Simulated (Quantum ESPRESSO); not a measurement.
# MgO (Periclase): pressure coefficients of the zone-centre modes

Aim: pressure coefficients and Grüneisen parameters of the optical modes of MgO (Periclase).

Method: DFT PBEsol, scalar-relativistic, plane waves, PseudoDojo norm-conserving pseudopotentials, in Quantum ESPRESSO 7.5.

The database entry behind the starting cell differs from later determinations by our own check (about 0.1 % long), so it need not match the best structure at ambient conditions.

## 1. The relaxed structure

Symmetry: Fm-3m, No. 225, cubic system. Conventional cell: a = 4.214 Å, b = 4.214 Å, c = 4.214 Å, α = 90.00°, β = 90.00°, γ = 90.00°. Mg has 6 O at 2.11 Å nearest. Nearest to O lie 6 Mg at 2.11 Å. Farther neighbours and most contacts between anions are not listed.

As a file:

```
Mg O
1.0
    -2.10703    0.00000    2.10703
     0.00000    2.10703    2.10703
    -2.10703    2.10703    0.00000
Mg O
1 1
Direct
  0.00000 0.00000 0.00000
  0.50000 0.50000 0.50000
```

This is the cell after its relaxation at this level of theory, not the database cell from which that began.

## 2. Runs at several pressures

At each target pressure cell and atoms are relaxed, then the response at Γ is solved (no LO-TO term, no sum rule). Modes are followed by their symmetry labels, the optical ones numbered from below. Cutoff 92 Ry, k mesh 8×8×8. The relaxations use a cutoff a fifth higher.

From the response at 20 GPa:

What it wrote:

```text
[banners, grids, parts of the stress and lines that vanish by symmetry left out]
Program PHONON v.7.5
     Reading xml data from directory:

[...]
Exchange-correlation= PBESOL
                           (   1   4  10   8   0   0   0)
[...]
kinetic-energy cut-off    =      92.0000  Ry
     charge density cut-off    =     368.0000  Ry
     convergence threshold     =      1.0E-18
[...]
Exchange-correlation= PBESOL
                           (   1   4  10   8   0   0   0)
[...]
q = (   0.0000000   0.0000000   0.0000000 )
     49 Sym.Ops. (with q -> -q+G )
     G cutoff =  275.9700  (  13539 G-vectors)     FFT grid: ( 36, 36, 36)
     number of k points=    29
[...]
Mode symmetry, O_h (m-3m)  point group:
[...]
Dielectric constant
[...]
End of electric fields calculation
          Dielectric constant in cartesian axis
          (       3.125707739       0.000000000       0.000000000 )
          (       0.000000000       3.125707739       0.000000000 )
          (      -0.000000000       0.000000000       3.125707739 )
          Effective charges (d Force / dE) in cartesian axis without acoustic sum rule applied (asr)
           atom    1  Mg    Mean Z*:        1.94413
      Ex  (        1.94413       -0.00000        0.00000 )
      Ey  (       -0.00000        1.94413       -0.00000 )
      Ez  (        0.00000       -0.00000        1.94413 )
           atom    2  O     Mean Z*:       -1.94366
      Ex  (       -1.94366        0.00000        0.00000 )
      Ey  (        0.00000       -1.94366        0.00000 )
      Ez  (        0.00000       -0.00000       -1.94366 )
          Effective charges Sum: Mean:        0.00047
[...]
Effective charges (d Force / dE) in cartesian axis with asr applied:
           atom    1  Mg    Mean Z*:        1.94390
[...]
atom    2  O     Mean Z*:       -1.94390
[...]
Representation #   1 modes #   1   2   3
[...]
End of self-consistent calculation
     Convergence has been achieved
     Representation #   2 modes #   4   5   6
[...]
End of self-consistent calculation
     Convergence has been achieved
[...]
Dielectric constant in cartesian axis
          (       3.125707739       0.000000000       0.000000000 )
          (       0.000000000       3.125707739       0.000000000 )
          (      -0.000000000       0.000000000       3.125707739 )
          Effective charges (d Force / dE) in cartesian axis without acoustic sum rule applied (asr)
           atom    1  Mg    Mean Z*:        1.94413
      Ex  (        1.94413       -0.00000        0.00000 )
      Ey  (       -0.00000        1.94413       -0.00000 )
      Ez  (        0.00000       -0.00000        1.94413 )
           atom    2  O     Mean Z*:       -1.94366
      Ex  (       -1.94366        0.00000        0.00000 )
      Ey  (        0.00000       -1.94366        0.00000 )
      Ez  (        0.00000       -0.00000       -1.94366 )
          Effective charges Sum: Mean:        0.00047
[...]
Effective charges (d Force / dE) in cartesian axis with asr applied:
           atom    1  Mg    Mean Z*:        1.94390
[...]
atom    2  O     Mean Z*:       -1.94390
[...]
q = (    0.000000000   0.000000000   0.000000000 )
[...]
freq (    1) =      -0.763610 [THz] =     -25.471288 [cm-1]
     freq (    2) =      -0.763610 [THz] =     -25.471288 [cm-1]
     freq (    3) =      -0.763610 [THz] =     -25.471288 [cm-1]
     freq (    4) =      14.478451 [THz] =     482.949154 [cm-1]
     freq (    5) =      14.478451 [THz] =     482.949154 [cm-1]
     freq (    6) =      14.478451 [THz] =     482.949154 [cm-1]
[...]
Mode symmetry, O_h (m-3m)  point group:
     freq (   1-   3) =        -25.5  [cm-1]   --> T_1u G_15  G_4- I
     freq (   4-   6) =        482.9  [cm-1]   --> T_1u G_15  G_4- I

   JOB DONE.
```

The run near 4.0 GPa is held back.

```
pressure (GPa)  volume (Å³/atom)  T1u (cm⁻¹)
         -4.01             9.609      360.30
         -0.01             9.354      385.21
          3.99             9.131           ?
          7.99             8.932      428.59
         11.98             8.752      447.87
         15.99             8.589      465.93
         19.99             8.440      482.95
```

## 3. The fit

With u = ln(V/V₀), counted from the first relaxed cell, a cubic through P(u) has the slope −B at u = 0, which gives B = 157 GPa. Polynomials ln ω = ln ω₀ − γ u + c u² + d u³ through the other rows give γ, and the pressure coefficient is dω/dP = γ ω₀ / B. The held-back run has u = -0.0242.

| mode | ω₀ (cm⁻¹) | γ | c | d | dω/dP (cm⁻¹/GPa) | secant from -4 to 8 GPa | predicted at 4.0 GPa |
| --- | --- | --- | --- | --- | --- | --- | --- |
| T1u | 385.2 | 2.417 | -2.55 | -4.0 | 5.92 | 5.69 | 407.8 |

## 4. The run that was held back

What it wrote:

```text
[banners, grids, parts of the stress and lines that vanish by symmetry left out]
[banner, memory and clock lines left out]
Program PHONON v.7.5

[...]
Exchange-correlation= PBESOL
                           (   1   4  10   8   0   0   0)
[...]
kinetic-energy cut-off    =      92.0000  Ry
     charge density cut-off    =     368.0000  Ry
     convergence threshold     =      1.0E-18
[...]
Exchange-correlation= PBESOL
                           (   1   4  10   8   0   0   0)
[...]
q = (   0.0000000   0.0000000   0.0000000 )
     49 Sym.Ops. (with q -> -q+G )
     G cutoff =  290.8399  (  14649 G-vectors)     FFT grid: ( 36, 36, 36)
     number of k points=    29
[...]
Mode symmetry, O_h (m-3m)  point group:
[...]
Dielectric constant
[...]
End of electric fields calculation
          Dielectric constant in cartesian axis
          (       3.205270608       0.000000000       0.000000000 )
          (       0.000000000       3.205270608      -0.000000000 )
          (       0.000000000      -0.000000000       3.205270608 )
          Effective charges (d Force / dE) in cartesian axis without acoustic sum rule applied (asr)
           atom    1  Mg    Mean Z*:        1.97598
      Ex  (        1.97598        0.00000       -0.00000 )
      Ey  (        0.00000        1.97598        0.00000 )
      Ez  (       -0.00000        0.00000        1.97598 )
           atom    2  O     Mean Z*:       -1.97555
      Ex  (       -1.97555        0.00000        0.00000 )
      Ey  (        0.00000       -1.97555       -0.00000 )
      Ez  (        0.00000       -0.00000       -1.97555 )
[...]
Representation #   1 modes #   1   2   3
[...]
End of self-consistent calculation
     Convergence has been achieved
     Representation #   2 modes #   4   5   6
[...]
End of self-consistent calculation
     Convergence has been achieved
[...]
Dielectric constant in cartesian axis
          (       3.205270608       0.000000000       0.000000000 )
          (       0.000000000       3.205270608      -0.000000000 )
          (       0.000000000      -0.000000000       3.205270608 )
          Effective charges (d Force / dE) in cartesian axis without acoustic sum rule applied (asr)
           atom    1  Mg    Mean Z*:        1.97598
      Ex  (        1.97598        0.00000       -0.00000 )
      Ey  (        0.00000        1.97598        0.00000 )
      Ez  (       -0.00000        0.00000        1.97598 )
           atom    2  O     Mean Z*:       -1.97555
      Ex  (       -1.97555        0.00000        0.00000 )
      Ey  (        0.00000       -1.97555       -0.00000 )
      Ez  (        0.00000       -0.00000       -1.97555 )
          Effective charges Sum: Mean:        0.00043
[...]
Effective charges (d Force / dE) in cartesian axis with asr applied:
           atom    1  Mg    Mean Z*:        1.97576
[...]
atom    2  O     Mean Z*:       -1.97576
[...]
q = (    0.000000000   0.000000000   0.000000000 )
[...]
freq (    1) =      -0.738486 [THz] =     -24.633225 [cm-1]
     freq (    2) =      -0.738486 [THz] =     -24.633225 [cm-1]
     freq (    3) =      -0.738486 [THz] =     -24.633225 [cm-1]
     freq (    4) =      12.225986 [THz] =     407.815003 [cm-1]
     freq (    5) =      12.225986 [THz] =     407.815003 [cm-1]
     freq (    6) =      12.225986 [THz] =     407.815003 [cm-1]
[...]
Mode symmetry, O_h (m-3m)  point group:
     freq (   1-   3) =        -24.6  [cm-1]   --> T_1u G_15  G_4- I
     freq (   4-   6) =        407.8  [cm-1]   --> T_1u G_15  G_4- I
```

It gives 407.82 (T1u) cm⁻¹; the miss is 0.00 cm⁻¹.

## 5. What came out

- pressure coefficient of T1u: 5.92 cm⁻¹/GPa
- bulk modulus: 157 GPa

What this shows: The T1u mode of MgO (Periclase) shifts by 5.9 cm⁻¹ a GPa at zero pressure. The acoustic modes of the response miss zero by 24 cm⁻¹, a numerical error that can touch the optical modes as well. These are harmonic values at zero temperature for the structure held in this symmetry; a run at Γ can't show instabilities elsewhere in the zone, and a change of phase was not looked for.

Measured cost of this study's runs, whether or not they are used above (PBEsol, MgO, 2 atoms, k-mesh 8×8×8, cutoff 92 Ry), all on 4 MPI ranks of Arm Neoverse V2, shared host:

| program | run | runs | wall time |
| --- | --- | --- | --- |
| Quantum ESPRESSO's pw.x | SCF | 7 | 3.3 to 3.6 s each |
| Quantum ESPRESSO's ph.x | phonons by linear response | 7 | 50 to 52 s each |

Each time is that of one step. Some steps read the files of earlier runs, which need not all be listed here.

[Host names and launcher messages were left out of these logs when they were recorded.]

[Logs are printed without paths, hosts, clocks, repeated set-up lines and the standing remarks that a program may print on its own settings, such as how far it seeks lower states.]

[Hosts, paths, dates, database ids (printed as entryN), source tags and the programs' standing remarks are cut or masked in the printed files.]
